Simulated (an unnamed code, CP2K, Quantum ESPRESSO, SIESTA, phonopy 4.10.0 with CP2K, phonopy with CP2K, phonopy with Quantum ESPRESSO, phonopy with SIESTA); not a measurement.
# ZrO2 (P4_2/nmc): frozen phonons in the unit cell, part 2 of 3

Wanted: relaxed cell and Γ modes of ZrO2 (P4_2/nmc), from more than one program.

Quantum ESPRESSO 7.5; DFT LDA, scalar-relativistic, plane waves, JTH PAW pseudopotentials (first level; the others are named where they enter).

So far, highest optical zone-centre mode (no LO-TO term) (cm⁻¹): step 5 (from forces to phonons, Quantum ESPRESSO LDA (own cell)) 663.

## (7) Relaxing the atoms, CP2K LDA DZVP-MOLOPT-SR-GTH

The cell is kept, and the atoms are brought to rest at this level, so that the force constants belong to its own geometry. Gaussian orbitals (DZVP-MOLOPT-SR-GTH) carry the states and a plane-wave grid the density; both limit the forces.

This step: DFT LDA, Gaussian and plane waves, DZVP-MOLOPT-SR-GTH basis, GTH pseudopotentials (CP2K 2026.2).

Input file relax.py:

```python
import os
import numpy as np
from ase.io import read, write
from ase.units import Rydberg
from ase.calculators.cp2k import CP2K
from ase.constraints import FixSymmetry
from ase.optimize import BFGS

INP = '''&FORCE_EVAL
 &DFT
  &XC
   &XC_FUNCTIONAL PADE
   &END
  &END
  &MGRID
   REL_CUTOFF 60
  &END
  &QS
   EPS_DEFAULT 1E-12
  &END
  &KPOINTS
   SCHEME MONKHORST-PACK 6 6 4
   GAMMA_CENTERED T
  &END
  &SCF
   EPS_SCF 2E-8
   SCF_GUESS ATOMIC
   ADDED_MOS 12
   &DIAGONALIZATION
   &END
   &MIXING
    METHOD BROYDEN_MIXING
    ALPHA 0.2
    NBUFFER 10
   &END
   &SMEAR
    METHOD FERMI_DIRAC
    ELECTRONIC_TEMPERATURE 300
   &END
  &END
 &END
&END'''

def calculator(label):
    return CP2K(command='mpirun -n 4 cp2k.psmp -s', label=label, xc=None, basis_set='DZVP-MOLOPT-SR-GTH', basis_set_file='BASIS_MOLOPT',
                potential_file='GTH_POTENTIALS', pseudo_potential='GTH-PADE', cutoff=1200 * Rydberg, max_scf=200,
                stress_tensor=False, print_level='MEDIUM', inp=INP)

atoms = read('POSCAR')
atoms.set_constraint(FixSymmetry(atoms, symprec=1e-3))
atoms.calc = calculator('relax')
opt = BFGS(atoms, trajectory='relax.traj')
if not opt.run(fmax=0.002, steps=80):
    raise RuntimeError('relaxation not converged')
print('cell', atoms.cell.cellpar().round(4), 'volume per atom', round(atoms.get_volume() / len(atoms), 4))
```

Input file POSCAR:

```
Zr O 
 1.0000000000000000
     3.5547312000000000    0.0000000000000000    0.0000000000000000
     0.0000000000000000    3.5547312000000000    0.0000000000000000
     0.0000000000000000    0.0000000000000000    5.1046360999999987
 Zr  O  
   2   4
Direct
  0.0000000000000000  0.0000000000000000  0.0000000000000000
  0.5000000000000000  0.5000000000000000  0.5000000000000000
  0.0000000000000000  0.5000000000000000  0.2075345000000000
  0.0000000000000000  0.5000000000000000  0.7075345000000000
  0.5000000000000000  0.0000000000000000  0.2924655000000000
  0.5000000000000000  0.0000000000000000  0.7924655000000000
```

On the command line:

```sh
$ python relax.py
```

What it wrote:

```text
[clock times left out]
Step          Energy          fmax
BFGS:    0    -4325.892201        0.002315
BFGS:    1    -4325.892202        0.002181
BFGS:    2    -4325.892204        0.000008
cell [ 3.5547  3.5547  5.1046 90.     90.     90.    ] volume per atom 10.7505
```

Hardly anything moved in the relaxation; the energy changed by under 0.2 meV an atom.

The free energy falls by 0.0 meV an atom, and the optimiser's largest gradient ends at 8.0e-6 eV/Å.

## (8) Displaced cells, CP2K LDA DZVP-MOLOPT-SR-GTH

Input file forces.py:

```python
import os
import numpy as np
from ase.io import read, write
from ase.units import Rydberg
from ase.calculators.cp2k import CP2K
from glob import glob

INP = '''&FORCE_EVAL
 &DFT
  &XC
   &XC_FUNCTIONAL PADE
   &END
  &END
  &MGRID
   REL_CUTOFF 60
  &END
  &QS
   EPS_DEFAULT 1E-12
  &END
  &KPOINTS
   SCHEME MONKHORST-PACK 6 6 4
   GAMMA_CENTERED T
  &END
  &SCF
   EPS_SCF 2E-8
   SCF_GUESS ATOMIC
   ADDED_MOS 12
   &DIAGONALIZATION
   &END
   &MIXING
    METHOD BROYDEN_MIXING
    ALPHA 0.2
    NBUFFER 10
   &END
   &SMEAR
    METHOD FERMI_DIRAC
    ELECTRONIC_TEMPERATURE 300
   &END
  &END
 &END
&END'''

def calculator(label):
    return CP2K(command='mpirun -n 4 cp2k.psmp -s', label=label, xc=None, basis_set='DZVP-MOLOPT-SR-GTH', basis_set_file='BASIS_MOLOPT',
                potential_file='GTH_POTENTIALS', pseudo_potential='GTH-PADE', cutoff=1200 * Rydberg, max_scf=200,
                stress_tensor=False, print_level='MEDIUM', inp=INP)

forces = []
for name in sorted(glob('POSCAR-*')):
    atoms = read(name, format='vasp')
    atoms.calc = calculator(name.replace('POSCAR', 'disp'))
    forces.append(atoms.get_forces())
    print(name, 'energy', round(atoms.get_potential_energy(), 6), 'eV  largest force', round(float(abs(forces[-1]).max()), 5), 'eV/A', flush=True)
    atoms.calc.close()
np.save('forces.npy', np.array(forces))
```

Input file POSCAR:

```
Zr O 
 1.0000000000000000
     3.5547312000000000    0.0000000000000000    0.0000000000000000
     0.0000000000000000    3.5547312000000000    0.0000000000000000
     0.0000000000000000    0.0000000000000000    5.1046360999999987
 Zr  O  
   2   4
Direct
  0.0000000000000000  0.0000000000000000  0.0000000000000000
  0.5000000000000000  0.5000000000000000  0.5000000000000000
  0.0000000000000000  0.5000000000000000  0.2074220000000000
  0.0000000000000000  0.5000000000000000  0.7074220000000000
  0.5000000000000000  0.0000000000000000  0.2925780000000000
  0.5000000000000000  0.0000000000000000  0.7925780000000001
```

Input file displace.py:

```python
import phonopy
from phonopy.interface.calculator import read_crystal_structure, write_supercells_with_displacements

cell, info = read_crystal_structure('POSCAR', interface_mode='vasp')
ph = phonopy.Phonopy(cell, supercell_matrix=[1, 1, 1], primitive_matrix='P')
ph.generate_displacements(distance=0.02)
write_supercells_with_displacements('vasp', ph.supercell, ph.supercells_with_displacements)
ph.save('phonopy_disp.yaml')
print(len(ph.supercells_with_displacements), 'displaced supercells of', len(ph.supercell), 'atoms')
```

On the command line:

```sh
$ python displace.py
$ python forces.py
```

What it wrote:

```text
POSCAR-001 energy -4325.888103 eV  largest force 0.42894 eV/A
POSCAR-002 energy -4325.888034 eV  largest force 0.43317 eV/A
POSCAR-003 energy -4325.889613 eV  largest force 0.19532 eV/A
POSCAR-004 energy -4325.88957 eV  largest force 0.20095 eV/A
```

Numbers from this step:

```yaml
net_force_left_over_by_displaced_cell: 3.00e-5, 3.00e-5, 0.00297, 0.0027 eV/Å
```

The largest force components lie between 0.20 and 0.43 eV/Å.

## (9) Force constants by phonopy, CP2K LDA DZVP-MOLOPT-SR-GTH

Input file phonons.py:

```python
import numpy as np
import phonopy

ph = phonopy.load('phonopy_disp.yaml', produce_fc=False, is_nac=False)
f = np.load('forces.npy')
ph.forces = f - f.mean(axis=1, keepdims=True)
ph.produce_force_constants()
ph.symmetrize_force_constants()
ph.run_qpoints([[0, 0, 0]])
print('THz', np.round(ph.qpoints.frequencies[0], 3))
ph.set_irreps([0, 0, 0], degeneracy_tolerance=0.05)
ph.show_irreps()
```

On the command line:

```sh
$ python phonons.py
```

What it wrote:

```text
THz [-0.     0.     0.     4.321  4.321  4.658  4.658  7.964  9.814 10.167
 13.269 13.269 14.097 14.097 18.126 19.587 19.587 20.   ]

-------------------------------
  Irreducible representations
-------------------------------
q-point: [0. 0. 0.]
Point group: 4/mmm
Point group at q-point: 4/mmm

Original rotation matrices:

     1         2         3         4         5         6
 --------  --------  --------  --------  --------  --------
  1  0  0   0 -1  0  -1  0  0   0  1  0   1  0  0   0 -1  0
  0  1  0   1  0  0   0 -1  0  -1  0  0   0 -1  0  -1  0  0
  0  0  1   0  0  1   0  0  1   0  0  1   0  0 -1   0  0 -1

     7         8         9        10        11        12
 --------  --------  --------  --------  --------  --------
 -1  0  0   0  1  0  -1  0  0   0  1  0   1  0  0   0 -1  0
  0  1  0   1  0  0   0 -1  0  -1  0  0   0  1  0   1  0  0
  0  0 -1   0  0 -1   0  0 -1   0  0 -1   0  0 -1   0  0 -1

    13        14        15        16
 --------  --------  --------  --------
 -1  0  0   0  1  0   1  0  0   0 -1  0
  0  1  0   1  0  0   0 -1  0  -1  0  0
  0  0  1   0  0  1   0  0  1   0  0  1

Transformation matrix:

 1.000  0.000  0.000
 0.000  1.000  0.000
 0.000  0.000  1.000

Rotation matrices after transformation matrix:

     E        C4        C2        C4        C2'      C2''
 --------  --------  --------  --------  --------  --------
  1  0  0   0 -1  0  -1  0  0   0  1  0   1  0  0   0 -1  0
  0  1  0   1  0  0   0 -1  0  -1  0  0   0 -1  0  -1  0  0
  0  0  1   0  0  1   0  0  1   0  0  1   0  0 -1   0  0 -1

    C2'      C2''        i        S4        sgh       S4
 --------  --------  --------  --------  --------  --------
 -1  0  0   0  1  0  -1  0  0   0  1  0   1  0  0   0 -1  0
  0  1  0   1  0  0   0 -1  0  -1  0  0   0  1  0   1  0  0
  0  0 -1   0  0 -1   0  0 -1   0  0 -1   0  0 -1   0  0 -1

    sgv       sgd       sgv       sgd
 --------  --------  --------  --------
 -1  0  0   0  1  0   1  0  0   0 -1  0
  0  1  0   1  0  0   0 -1  0  -1  0  0
  0  0  1   0  0  1   0  0  1   0  0  1

Character table:

  1 (  -0.000): Not found. Try adjusting tolerance value in IRREPS.
    ( 3,   0.0) ( 1,   0.0) ( 1, 180.0) ( 1,   0.0) ( 1, 180.0) ( 1, 180.0)
    ( 1, 180.0) ( 1, 180.0) ( 3, 180.0) ( 1, 180.0) ( 1,   0.0) ( 1, 180.0)
    ( 1,   0.0) ( 1,   0.0) ( 1,   0.0) ( 1,   0.0)

  4 (   4.321): Eg
    ( 2,   0.0) ( 0,   0.0) ( 2, 180.0) ( 0,   0.0) ( 0,   0.0) ( 0,   0.0)
    ( 0,   0.0) ( 0,   0.0) ( 2,   0.0) ( 0,   0.0) ( 2, 180.0) ( 0,   0.0)
    ( 0,   0.0) ( 0,   0.0) ( 0,   0.0) ( 0,   0.0)

  6 (   4.658): Eu
    ( 2,   0.0) ( 0,   0.0) ( 2, 180.0) ( 0,   0.0) ( 0,   0.0) ( 0,   0.0)
    ( 0,   0.0) ( 0,   0.0) ( 2, 180.0) ( 0,   0.0) ( 2,   0.0) ( 0,   0.0)
    ( 0,   0.0) ( 0,   0.0) ( 0,   0.0) ( 0,   0.0)

  8 (   7.964): A1g
    ( 1,   0.0) ( 1,   0.0) ( 1,   0.0) ( 1,   0.0) ( 1,   0.0) ( 1,   0.0)
    ( 1,   0.0) ( 1,   0.0) ( 1,   0.0) ( 1,   0.0) ( 1,   0.0) ( 1,   0.0)
    ( 1,   0.0) ( 1,   0.0) ( 1,   0.0) ( 1,   0.0)

  9 (   9.814): B1g
    ( 1,   0.0) ( 1, 180.0) ( 1,   0.0) ( 1, 180.0) ( 1,   0.0) ( 1, 180.0)
    ( 1,   0.0) ( 1, 180.0) ( 1,   0.0) ( 1, 180.0) ( 1,   0.0) ( 1, 180.0)
    ( 1,   0.0) ( 1, 180.0) ( 1,   0.0) ( 1, 180.0)

 10 (  10.167): A2u
    ( 1,   0.0) ( 1,   0.0) ( 1,   0.0) ( 1,   0.0) ( 1, 180.0) ( 1, 180.0)
    ( 1, 180.0) ( 1, 180.0) ( 1, 180.0) ( 1, 180.0) ( 1, 180.0) ( 1, 180.0)
    ( 1,   0.0) ( 1,   0.0) ( 1,   0.0) ( 1,   0.0)

 11 (  13.269): Eu
    ( 2,   0.0) ( 0,   0.0) ( 2, 180.0) ( 0,   0.0) ( 0,   0.0) ( 0,   0.0)
    ( 0,   0.0) ( 0,   0.0) ( 2, 180.0) ( 0,   0.0) ( 2,   0.0) ( 0,   0.0)
    ( 0,   0.0) ( 0,   0.0) ( 0,   0.0) ( 0,   0.0)

 13 (  14.097): Eg
    ( 2,   0.0) ( 0,   0.0) ( 2, 180.0) ( 0,   0.0) ( 0,   0.0) ( 0,   0.0)
    ( 0,   0.0) ( 0,   0.0) ( 2,   0.0) ( 0,   0.0) ( 2, 180.0) ( 0,   0.0)
    ( 0,   0.0) ( 0,   0.0) ( 0,   0.0) ( 0,   0.0)

 15 (  18.126): B1g
    ( 1,   0.0) ( 1, 180.0) ( 1,   0.0) ( 1, 180.0) ( 1,   0.0) ( 1, 180.0)
    ( 1,   0.0) ( 1, 180.0) ( 1,   0.0) ( 1, 180.0) ( 1,   0.0) ( 1, 180.0)
    ( 1,   0.0) ( 1, 180.0) ( 1,   0.0) ( 1, 180.0)

 16 (  19.587): Eg
    ( 2,   0.0) ( 0,   0.0) ( 2, 180.0) ( 0,   0.0) ( 0,   0.0) ( 0,   0.0)
    ( 0,   0.0) ( 0,   0.0) ( 2,   0.0) ( 0,   0.0) ( 2, 180.0) ( 0,   0.0)
    ( 0,   0.0) ( 0,   0.0) ( 0,   0.0) ( 0,   0.0)

 18 (  20.000): B2u
    ( 1,   0.0) ( 1, 180.0) ( 1,   0.0) ( 1, 180.0) ( 1, 180.0) ( 1,   0.0)
    ( 1, 180.0) ( 1,   0.0) ( 1, 180.0) ( 1,   0.0) ( 1, 180.0) ( 1,   0.0)
    ( 1,   0.0) ( 1, 180.0) ( 1,   0.0) ( 1, 180.0)
```

Worked out from the results:

* highest optical zone-centre mode (no LO-TO term): 667.1 cm⁻¹
* lowest optical zone-centre mode: 144.2 cm⁻¹

No LO-TO term; unit eigenvectors of the mass-weighted matrix. The modes at Γ (shares of kinetic energy by element, %):

| mode | frequency (cm⁻¹) | Zr % | O % |
| --- | --- | --- | --- |
| 1 | 0.0 | 74 | 26 |
| 2 | 0.0 | 74 | 26 |
| 3 | 0.0 | 74 | 26 |
| 4 | 144.2 | 98 | 2 |
| 5 | 144.2 | 98 | 2 |
| 6 | 155.4 | 14 | 86 |
| 7 | 155.4 | 14 | 86 |
| 8 | 265.7 | 0 | 100 |
| 9 | 327.4 | 92 | 8 |
| 10 | 339.1 | 26 | 74 |
| 11 | 442.6 | 12 | 88 |
| 12 | 442.6 | 12 | 88 |
| 13 | 470.2 | 1 | 99 |
| 14 | 470.2 | 1 | 99 |
| 15 | 604.6 | 8 | 92 |
| 16 | 653.3 | 2 | 98 |
| 17 | 653.3 | 2 | 98 |
| 18 | 667.1 | 0 | 100 |

The highest optical mode goes from 663 cm⁻¹ in the first level to 667 cm⁻¹ in the same cell.

## (10) Side by side: Quantum ESPRESSO LDA JTH PAW 50 (own cell) and CP2K LDA DZVP-MOLOPT-SR-GTH 1200

Modes are matched by rank at each shared wavevector, so modes of unlike symmetry can be paired where their order differs.

Numbers from this step:

- root-mean-square difference: 4.38 cm⁻¹
- largest difference: 6.78 cm⁻¹

The 12 of 15 modes that differ most. Frequencies side by side:

| q (reciprocal lattice) | mode | Quantum ESPRESSO LDA JTH PAW 50 (own cell) (cm⁻¹) | CP2K LDA DZVP-MOLOPT-SR-GTH 1200 (cm⁻¹) |
| --- | --- | --- | --- |
| 0 0 0 | 6 | 148.6 | 155.4 |
| 0 0 0 | 7 | 148.6 | 155.4 |
| 0 0 0 | 9 | 323.9 | 327.4 |
| 0 0 0 | 10 | 334 | 339.1 |
| 0 0 0 | 11 | 440.6 | 442.6 |
| 0 0 0 | 12 | 440.6 | 442.6 |
| 0 0 0 | 13 | 464.8 | 470.2 |
| 0 0 0 | 14 | 464.8 | 470.2 |
| 0 0 0 | 15 | 599.6 | 604.6 |
| 0 0 0 | 16 | 648.4 | 653.3 |
| 0 0 0 | 17 | 648.4 | 653.3 |
| 0 0 0 | 18 | 663 | 667.1 |

The largest difference on the solved modes is 6.8 cm⁻¹, 1.0 % of the first level's highest frequency, between 149 and 155 cm⁻¹ as paired by rank.

## (11) Atoms to rest in the given cell, SIESTA LDA SZP

The cell is kept, and the atoms are brought to rest at this level, so that the force constants belong to its own geometry. Strictly confined atomic orbitals (SZP) keep the basis small; forces then carry an error of the basis and a ripple from the real-space grid.

This step: DFT LDA, numerical atomic orbitals (SZP), PseudoDojo norm-conserving pseudopotentials converted to PSML (SIESTA 5.4.2).

Input file relax.py:

```python
import os
import numpy as np
from ase.io import read, write
from ase.units import Rydberg
from ase.calculators.siesta import Siesta
from ase.calculators.siesta.parameters import Species
from ase.constraints import FixSymmetry
from ase.optimize import BFGS

def calculator(label):
    return Siesta(label='siesta', directory=label, command='mpirun -n 4 siesta < PREFIX.fdf > PREFIX.out', xc='PW92', basis_set='SZP',
                  energy_shift=0.02 * Rydberg, mesh_cutoff=800 * Rydberg, spin='non-polarized', pseudo_path=os.path.abspath('pseudo'), symlink_pseudos=True,
                  species=[Species(symbol=e, basis_set='SZP', pseudopotential=e + '.psml') for e in ['Zr', 'O']],
                  fdf_arguments={'kgrid.MonkhorstPack': ['6 0 0 0.0', '0 6 0 0.0', '0 0 4 0.0'], 'SCF.DM.Tolerance': 1e-6, 'MaxSCFIterations': 200, 'SCF.MustConverge': True,
                                 'ElectronicTemperature': '0.01 eV', 'SCF.Mixer.Weight': 0.2, 'SCF.Mixer.History': 8, 'Diag.ParallelOverK': True,
                                 'Grid.CellSampling': ['0.5 0.5 0.0', '0.5 0.0 0.5', '0.0 0.5 0.5']})

atoms = read('POSCAR')
atoms.set_constraint(FixSymmetry(atoms, symprec=1e-3))
atoms.calc = calculator('relax')
opt = BFGS(atoms, trajectory='relax.traj')
if not opt.run(fmax=0.002, steps=80):
    raise RuntimeError('relaxation not converged')
print('cell', atoms.cell.cellpar().round(4), 'volume per atom', round(atoms.get_volume() / len(atoms), 4))
```

Input file POSCAR:

```
Zr O 
 1.0000000000000000
     3.5547312000000000    0.0000000000000000    0.0000000000000000
     0.0000000000000000    3.5547312000000000    0.0000000000000000
     0.0000000000000000    0.0000000000000000    5.1046360999999987
 Zr  O  
   2   4
Direct
  0.0000000000000000  0.0000000000000000  0.0000000000000000
  0.5000000000000000  0.5000000000000000  0.5000000000000000
  0.0000000000000000  0.5000000000000000  0.2075345000000000
  0.0000000000000000  0.5000000000000000  0.7075345000000000
  0.5000000000000000  0.0000000000000000  0.2924655000000000
  0.5000000000000000  0.0000000000000000  0.7924655000000000
```

On the command line:

```sh
$ python relax.py
```

What it wrote:

```text
[clock times left out]
Step          Energy          fmax
BFGS:    0    -4562.301242        0.218558
BFGS:    1    -4562.303875        0.203257
BFGS:    2    -4562.321259        0.020465
BFGS:    3    -4562.321456        0.001516
cell [ 3.5547  3.5547  5.1046 90.     90.     90.    ] volume per atom 10.7505
```

Relaxation path:

| step | energy less that of the first step (eV) | largest force (eV/Å) |
| --- | --- | --- |
| 1 | 0.0000 | 0.2186 |
| 2 | -0.0026 | 0.2033 |
| 3 | -0.0200 | 0.0205 |
| 4 | -0.0202 | 0.0015 |

The atoms that moved most (Å):

| atom | dx | dy | dz | length |
| --- | --- | --- | --- | --- |
| O4 | 0.000 | 0.000 | 0.049 | 0.049 |
| O6 | 0.000 | 0.000 | -0.049 | 0.049 |
| O5 | 0.000 | 0.000 | -0.049 | 0.049 |
| O3 | 0.000 | 0.000 | 0.049 | 0.049 |

The relaxed structure:

```
Zr O
1.0
     3.55473    0.00000    0.00000
     0.00000    3.55473    0.00000
     0.00000    0.00000    5.10464
Zr O
2 4
Direct
  0.00000 0.00000 0.00000
  0.50000 0.50000 0.50000
  0.00000 0.50000 0.21718
  0.00000 0.50000 0.71718
  0.50000 0.00000 0.28282
  0.50000 0.00000 0.78282
```

The free energy falls by 3.4 meV an atom, and the optimiser's largest gradient ends at 0.002 eV/Å.

## (12) Displaced cells, SIESTA LDA SZP

Input file forces.py:

```python
import os
import numpy as np
from ase.io import read, write
from ase.units import Rydberg
from ase.calculators.siesta import Siesta
from ase.calculators.siesta.parameters import Species
from glob import glob

def calculator(label):
    return Siesta(label='siesta', directory=label, command='mpirun -n 4 siesta < PREFIX.fdf > PREFIX.out', xc='PW92', basis_set='SZP',
                  energy_shift=0.02 * Rydberg, mesh_cutoff=800 * Rydberg, spin='non-polarized', pseudo_path=os.path.abspath('pseudo'), symlink_pseudos=True,
                  species=[Species(symbol=e, basis_set='SZP', pseudopotential=e + '.psml') for e in ['Zr', 'O']],
                  fdf_arguments={'kgrid.MonkhorstPack': ['6 0 0 0.0', '0 6 0 0.0', '0 0 4 0.0'], 'SCF.DM.Tolerance': 1e-6, 'MaxSCFIterations': 200, 'SCF.MustConverge': True,
                                 'ElectronicTemperature': '0.01 eV', 'SCF.Mixer.Weight': 0.2, 'SCF.Mixer.History': 8, 'Diag.ParallelOverK': True,
                                 'Grid.CellSampling': ['0.5 0.5 0.0', '0.5 0.0 0.5', '0.0 0.5 0.5']})

forces = []
for name in sorted(glob('POSCAR-*')):
    atoms = read(name, format='vasp')
    atoms.calc = calculator(name.replace('POSCAR', 'disp'))
    forces.append(atoms.get_forces())
    print(name, 'energy', round(atoms.get_potential_energy(), 6), 'eV  largest force', round(float(abs(forces[-1]).max()), 5), 'eV/A', flush=True)
np.save('forces.npy', np.array(forces))
```

Input file POSCAR:

```
Zr O 
 1.0000000000000000
     3.5547312000000000    0.0000000000000000    0.0000000000000000
     0.0000000000000000    3.5547312000000000    0.0000000000000000
     0.0000000000000000    0.0000000000000000    5.1046360999999987
 Zr  O  
   2   4
Direct
  0.0000000000000000  0.0000000000000000  0.0000000000000000
  0.5000000000000000  0.5000000000000000  0.5000000000000000
  0.0000000000000000  0.5000000000000000  0.2171807000000000
  0.0000000000000000  0.5000000000000000  0.7171807000000000
  0.5000000000000000  0.0000000000000000  0.2828193000000000
  0.5000000000000000  0.0000000000000000  0.7828193000000000
```

displace.py is that of step 8.

On the command line:

```sh
$ python displace.py
$ python forces.py
```

What it wrote:

```text
POSCAR-001 energy -4562.317116 eV  largest force 0.45931 eV/A
POSCAR-002 energy -4562.317051 eV  largest force 0.46314 eV/A
POSCAR-003 energy -4562.318735 eV  largest force 0.19919 eV/A
POSCAR-004 energy -4562.318609 eV  largest force 0.20828 eV/A
```

Worked out from the results:

* net force left over, by displaced cell: 2.10e-4, 2.80e-4, 0.00156, 0.00152 eV/Å

The largest force components lie between 0.20 and 0.46 eV/Å.

(Part 2 of 3 ends here.)

[Host names and launcher messages were left out of these logs when they were recorded.]

[Logs are printed without paths, hosts, clocks, repeated set-up lines and the standing remarks that a program may print on its own settings, such as how far it seeks lower states.]

[Hosts, paths, dates, database ids (printed as entryN), source tags and the programs' standing remarks are cut or masked in the printed files.]
